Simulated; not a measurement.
# Charge state 0 of Te_C in SiC (F-43m), part 2 of 2

Wanted: the geometry of Te_C at charge 0 in SiC (F-43m), and the states that it brings. We take a cell of 54 host atoms with 1 C taken out and 1 Te put in.

Plane-wave PAW DFT, r2SCAN; relaxation and single points of a defect supercell.

So far: Set-up; Geometry, r2SCAN.

## (3) Levels and charges at this geometry

Level of this step: plane-wave PAW DFT, r2SCAN; single point of a neutral defect supercell on the structure relaxed with r2SCAN; PAW set soft_1.

This run also reports how far each state near the gap is spread.

File q0.point/input.yaml:

```yaml
crystal:
  checkpoint: "../q0.relax.run"
  host: checkpoint
basis:
  ecutwfc: 500
  xc_grid: 2
hamiltonian:
  xc: r2scan
  pseudopotentials: { kind: paw, paw: { folder: soft_1 } }
kpoints:
  mp_grid: { grid: [2, 2, 2], shift: [0.5, 0.5, 0.5] }
scf:
  occupations: { method: fixed }
  max_iter: 100
output:
  forces: true
  eigenvalues: true
  charged_corrections:
    epsilon: 7.06
    static_epsilon: 10.43
    defect_position: [0.416667, 0.416667, 0.416667]
  eigenstates: { localisation: true }
  populations: true
  band_densities: [{ bands: [v1, v1] }, { bands: [c1, c1] }]
  write_density: true
  write_potential: true
  volumetric_format: npy
checkpoint:
  read: "../q0.relax.run"
  write: "../q0.point.run"
  compress: false
  write_wavefunctions: false
  write_every: 100000
```

Command:

```sh
$ dft run input.yaml --threads 4 --pin off --max-ram 7536MiB --backend cpu --events-out ev --progress --plain --runs-dir out
```

Numbers of over 12 decimals in the logs are rounded to 6 here.

The program printed:

```text
[...]
crystal.checkpoint: the structure is that of <dir>, a `relax` run, at its step 7: its result, under r2scan at a charge of 0 e; 54 atoms read, 0 with a starting moment; crystal.structure_sha256 for this input is
[...]
Crystal: 54 atoms, lattice volume = 558.142 Å³
Basis set: ecut = 500 eV, 14163 PW (Γ), exchange–correlation on 144×144×144 points (8 copies of the dense FFT grid, shifted against one another)
Bands: 168, of which v1, the nominal top of the filled ones, is band 114 counted from 1 (113 counted from 0)
Symmetry: 1 space group operations
[...]
k-points: 4 of 8 (time reversal used)
[...]
SCF iter   1: F=—  HF=-30800.690473 eV  |F-HF|=—  |Δ(HF+E_count)|=         —  Δρ=1.01e-6  dr2=5.69e-9  dr2_τ=9.23e-11  ethr=7.90e-12  ⟨swp⟩=3.0  Hψ=1586  notcnv=0
[...]
SCF iter   2: F=-30800.690473 eV  HF=-30800.690473 eV  |F-HF|=2.55e-9  |Δ(HF+E_count)|=   3.71e-9  Δρ=6.91e-7  dr2=2.59e-9  dr2_τ=1.86e-11  ethr=2.49e-12  ⟨swp⟩=8.0  Hψ=3322  notcnv=0
SCF 1 converged in 2 iterations: F = -30800.690473 eV  dr2 = 2.59e-9
[...]
SCF converged after 2 iterations
Free energy (F): -30800.690473 eV
[...]
Internal energy: -30800.690473 eV  (E = F + TS)
E sigma→0 (E₀):  -30800.690473 eV
Fermi energy:    11.985250 eV
[...]
--- Forces (eV/Å), atoms counted from 1 ---
  atom   1  Si    -0.00048667     0.00083586    -0.00046966
  atom   2  C     -0.00049564     0.00106761     0.00182923
  [... 9 atoms left out ...]
  atom  12  C     -0.00081947     0.00873754    -0.00134202
  [... 9 atoms left out ...]
  atom  22  C     -0.00137251     0.01073788    -0.00143612
  [... 1 atom left out ...]
  atom  24  C      0.00998769     0.00248629    -0.00380790
  [... 2 atoms left out ...]
  atom  27  Si    -0.01252684    -0.01644591    -0.01490595
  atom  28  Te     0.01868327     0.00561758     0.00884439
  atom  29  Si    -0.01096405    -0.01406318     0.01609823
  [... 3 atoms left out ...]
  atom  33  Si    -0.00962821     0.01699232    -0.01812896
  [... 6 atoms left out ...]
  atom  40  C     -0.00342461     0.00292588     0.00078955
  [... 3 atoms left out ...]
  atom  44  C     -0.00592878    -0.00115343     0.00362933
  atom  45  Si     0.00459543     0.00399692     0.00188423
  [... 9 atoms left out ...]
  max |Σ_I F_I| component: 2.49e-3 eV/Å
--- Band table (eV) ---
[...]
[... further k-points left out ...]
--- Löwdin populations: 54 sites ---
  site symbol       q [e]
     0     Si      2.9581
     1      C      4.9825
  [... 9 atoms left out ...]
    11      C      4.9821
  [... 9 atoms left out ...]
    21      C      4.9862
  [... 1 atom left out ...]
    23      C      4.9821
  [... 2 atoms left out ...]
    26     Si      3.1738
    27     Te     15.3893
    28     Si      3.1578
  [... 3 atoms left out ...]
    32     Si      3.1576
  [... 6 atoms left out ...]
    39      C      4.9822
  [... 3 atoms left out ...]
    43      C      4.9822
    44     Si      3.1572
  [... 9 atoms left out ...]
  spilling = 0.011065 (of n_electrons = 228.000000)
--- Band densities, each state counted as filled ---
  window                                       electrons  max residual (eV)  cut levels
  bands: [v1, v1]                               2.000000             1.9e-9           0
  bands: [c1, c1]                               2.000000             7.6e-5           0
```

It took 20 s on 4 threads of Arm Neoverse V2, shared host; peak memory 2.4 GiB.

States next to the filling edge at the first k-point, on the run's own zero (eigenstates.tsv). The participation number counts the atoms that a state is spread over, of 54; bands count from 0.

| spin | band | energy (eV) | occupation | participation | largest share on | share |
| --- | --- | --- | --- | --- | --- | --- |
| both | 108 | 9.418 | 2.00 | 16.2 | Te28 | 0.16 |
| both | 109 | 9.454 | 2.00 | 31.5 | C36 | 0.06 |
| both | 110 | 9.455 | 2.00 | 31.5 | C38 | 0.05 |
| both | 111 | 9.999 | 2.00 | 20.1 | Te28 | 0.12 |
| both | 112 | 10.001 | 2.00 | 20.0 | Te28 | 0.12 |
| both | 113 | 11.985 | 2.00 | 32.7 | Si27 | 0.10 |
| both | 114 | 12.423 | 0.00 | 37.3 | Si29 | 0.06 |
| both | 115 | 12.430 | 0.00 | 37.5 | Si45 | 0.08 |
| both | 116 | 13.088 | 0.00 | 38.3 | Si27 | 0.07 |
| both | 117 | 13.337 | 0.00 | 43.9 | Si29 | 0.04 |
| both | 118 | 13.339 | 0.00 | 43.9 | Si45 | 0.05 |

Under r2SCAN at the first k-point of a 2×2×2 shifted mesh, the highest filled state is spread over 33 of 54 atoms, and the lowest empty one, 0.44 eV above it, is spread over 37 of 54 atoms.

Löwdin populations of the atoms near the centre, and their excess over far atoms of the same element, which can also hold differences between inequivalent host sites (the log counts sites from 0):

| atom | distance from the centre (Å) | electrons | excess |
| --- | --- | --- | --- |
| Te28 | 0.03 | 15.389 | - |
| Si45 | 2.32 | 3.157 | 0.198 |
| Si29 | 2.32 | 3.158 | 0.199 |
| Si33 | 2.33 | 3.158 | 0.198 |
| Si27 | 2.38 | 3.174 | 0.215 |
| C40 | 3.13 | 4.982 | 0.005 |
| C24 | 3.13 | 4.982 | 0.005 |
| C44 | 3.13 | 4.982 | 0.005 |

Smooth density of the highest filled band in the ac plane at fractional y = 0.417, through the centre, with atoms of C and Te within 0.45 Å of it.

Values in units of 1e-2 Å⁻³, 13 rows by 16 columns, each cell a mean:
```
 0.6  0.3  0.1  0.4  0.5  0.3  0.2  0.1  0.2  0.5  0.6  0.2  0.1  0.1  0.2  0.5
 0.3  0.1  0.2  0.3  0.2  0.3  0.4  0.1  0.1  0.2  0.2  0.1  0.1  0.1  0.1  0.1
 0.4  0.6  0.2  0.2  0.1  0.5  1.2  0.6  0.1  0.1  0.2  0.4  0.5  0.2  0.1  0.1
 0.2  0.4  0.6  0.3  0.2  0.4  0.7  0.3  0.2  0.2  0.1  0.3  0.5  0.2  0.1  0.2
 0.5  0.1  0.2  0.4  0.4  0.3  0.2  0.1  0.2  0.6  0.6  0.2  0.2  0.2  0.2  0.7
 0.6  0.2  0.1  0.1  0.2  0.1  0.1  0.1  0.2  0.4  0.5  0.2  0.1  0.1  0.2  0.5
 0.3  0.2  0.1  0.1  0.2  0.5  0.3  0.4  0.2  0.1  0.1  0.2  0.3  0.2  0.1  0.1
 0.7  1.2  1.0  0.3  0.2  0.5 -0.3  0.1  0.3  0.1  0.2  0.5  1.1  0.8  0.1  0.2
 0.4  0.6  0.6  0.4  0.3  0.3  0.5  0.5  0.3  0.1  0.3  0.4  0.5  0.4  0.2  0.3
 0.5  0.1  0.2  0.3  0.3  0.4  0.2  0.2  0.1  0.2  0.4  0.3  0.1  0.2  0.2  0.6
 0.7  0.4  0.2  0.4  0.2  0.5  0.7  0.2  0.1  0.1  0.3  0.5  0.2  0.2  0.2  0.3
 0.7  1.1  0.6  0.2  0.1  0.6  1.5  0.4  0.1  0.1  0.1  0.5  0.6  0.2  0.1  0.2
 1.0  0.8  0.7  0.6  0.3  0.4  0.9  0.4  0.3  0.6  0.5  0.2  0.4  0.4  0.2  0.7
```
Columns run along a (9.2 Å), rows up along c (9.2 Å). Atoms in or near the plane, at fractional coordinates: C at (0.08, 0.08), C at (0.08, 0.42), C at (0.08, 0.75), C at (0.42, 0.08), Te at (0.41, 0.42), C at (0.42, 0.75), C at (0.75, 0.08), C at (0.75, 0.42), C at (0.75, 0.75).

Smooth density of the lowest empty band in the ac plane at fractional y = 0.417, through the centre, with atoms of C and Te within 0.45 Å of it.

Values in units of 1e-2 Å⁻³, 13 rows by 16 columns, each cell a mean:
```
0.9 0.4 0.1 0.2 0.4 0.4 0.3 0.2 0.3 0.4 0.3 0.2 0.2 0.1 0.2 0.6
0.4 0.3 0.2 0.2 0.2 0.4 0.3 0.1 0.0 0.1 0.1 0.1 0.1 0.1 0.1 0.2
0.4 0.9 0.3 0.2 0.2 0.8 1.4 0.3 0.1 0.1 0.2 0.5 0.2 0.1 0.1 0.2
0.6 0.7 0.8 0.4 0.3 0.5 1.1 0.6 0.3 0.3 0.2 0.3 0.5 0.2 0.1 0.3
0.6 0.3 0.2 0.3 0.4 0.5 0.4 0.3 0.2 0.4 0.5 0.2 0.2 0.1 0.1 0.5
0.7 0.4 0.2 0.1 0.1 0.3 0.5 0.3 0.2 0.2 0.3 0.2 0.1 0.1 0.1 0.5
0.7 0.4 0.1 0.1 0.3 0.3 0.5 0.7 0.4 0.2 0.2 0.2 0.1 0.1 0.1 0.2
0.6 1.7 1.4 0.4 0.3 0.6 0.7 0.6 0.5 0.3 0.3 0.7 1.0 0.6 0.1 0.2
0.5 0.9 1.2 0.9 0.6 0.5 0.7 0.5 0.4 0.4 0.4 0.3 0.6 0.7 0.4 0.6
0.6 0.2 0.3 0.3 0.5 0.7 0.4 0.3 0.3 0.2 0.3 0.2 0.1 0.2 0.2 0.6
0.7 0.4 0.3 0.5 0.2 1.0 1.1 0.2 0.1 0.1 0.1 0.3 0.2 0.1 0.1 0.2
0.7 1.3 0.7 0.3 0.2 1.1 2.4 0.5 0.2 0.2 0.2 0.5 0.7 0.3 0.2 0.3
1.1 1.0 0.9 0.6 0.4 0.6 1.1 0.9 0.7 0.6 0.4 0.4 0.6 0.4 0.4 0.9
```
Columns run along a (9.2 Å), rows up along c (9.2 Å). Atoms in or near the plane, at fractional coordinates: C at (0.08, 0.08), C at (0.08, 0.42), C at (0.08, 0.75), C at (0.42, 0.08), Te at (0.41, 0.42), C at (0.42, 0.75), C at (0.75, 0.08), C at (0.75, 0.42), C at (0.75, 0.75).

Electrostatic potential energy in the ac plane at fractional y = 0.417, through the centre, with atoms of C and Te within 0.45 Å of it. With pseudopotentials it is smooth inside the atoms' cores, unlike the true potential.

Values in eV, 13 rows by 16 columns, each cell a mean:
```
-13   6  11   8 -10 -16   2  10  10  -2 -18  -5   9  10   4 -16
  0   6  11  12   9   2   4  11  13  11   4   2   9  13  12   7
-20 -26   3   8   8  -4 -31  -9  11  11   5 -25 -16   9  11   9
 -7 -33 -14   2  -7  -1 -23 -29   2  -1   0 -16 -36  -5   2  -2
 -9   5   8   8  -2  -1   7   7   8  -7 -19  -3   5   7   0 -20
 -3   7  12  12   7   1   4  11  12   8  -2  -1   9  13  11   1
-11  -8  10  12   2 -19 -11  -8   9  12   8 -12  -4  11  13  10
-17 -42 -10  10   6 -14   9  -1  -9   9   8 -23 -41  -5   7   6
 -5  -5  -1   3  -1   0 -11 -15 -13   4  -1  -2  -7   0  -2 -17
-10   6  11   5  -6  -1   7   5   6   8   0  -8   3  10   8  -8
  0   3  11  11   8   3   4  11  13  12   9   0   5  11  12  10
-18 -38  -5   9   8  -4 -36 -17   9   9   6 -28 -30   3   9   8
 -3 -20 -13   2 -10  -4 -16 -25   1  -6  -7  -6 -26  -7  -2 -10
```
Columns run along a (9.2 Å; values clipped at the 3rd and 97th percentile), rows up along c (9.2 Å). Atoms in or near the plane, at fractional coordinates: C at (0.08, 0.08), C at (0.08, 0.42), C at (0.08, 0.75), C at (0.42, 0.08), Te at (0.41, 0.42), C at (0.42, 0.75), C at (0.75, 0.08), C at (0.75, 0.42), C at (0.75, 0.75).

## (4) Results

```json
{"charge": "0", "total moment": "none, the run has no spin polarisation", "energy gained in the first finished relaxation of this state as set up": "19.69 eV, from the randomly displaced start", "largest displacement from the ideal sites": "0.49 Å", "neighbours of Te28": "Si 2.33, Si 2.33, Si 2.33, Si 2.35, C 3.11, C 3.11, C 3.11, C 3.13, C 3.13, C 3.13, C 3.13, C 3.13, C 3.13, C 3.16 Å", "move of Te28 off its site": "0.03 Å", "highest filled state at the first k-point": "spread over 33 of 54 atoms", "lowest empty state at the first k-point": "0.44 eV above it, spread over 37 of 54 atoms"}
```

At charge 0 the cell relaxes by 19.69 eV from its start (a figure that depends in part on that start) in its first finished relaxation; after the last one (r2SCAN) atoms stand up to 0.49 Å from the ideal sites; at the first k-point the highest filled state is spread over 33 of 54 atoms and the lowest empty one lies 0.44 eV above it. place-levels (r2SCAN) holds charge 0 at 0 μB (lowest) and 2 μB (0.58 eV over the lowest), and puts (+1/0) at 1.72 eV and (0/−1) at 1.92 eV (with band filling) above the valence top, with a gap of 1.71 eV. The energy fell by 19.693 eV from the randomly displaced start; against the sites as typed, Si27 ends farthest off, by 0.49 Å, once the mean shift is taken out. Limits: r2SCAN makes the gap too small and tends to spread out bound carriers; spin–orbit coupling, which can matter with heavy atoms, is left out.

[Logs are printed without paths, hosts, clocks, repeated set-up lines and the standing remarks that a program may print on its own settings, such as how far it seeks lower states.]

[Hosts, paths, dates, database ids (printed as entryN), source tags and the programs' standing remarks are cut or masked in the printed files.]

[A defect's name tells the site on which it was built; relaxed atoms can leave that site.]

[For some hosts the program warned that the k-mesh of the response run may be too coarse for force constants and the static dielectric constant; such warnings are not shown here.]
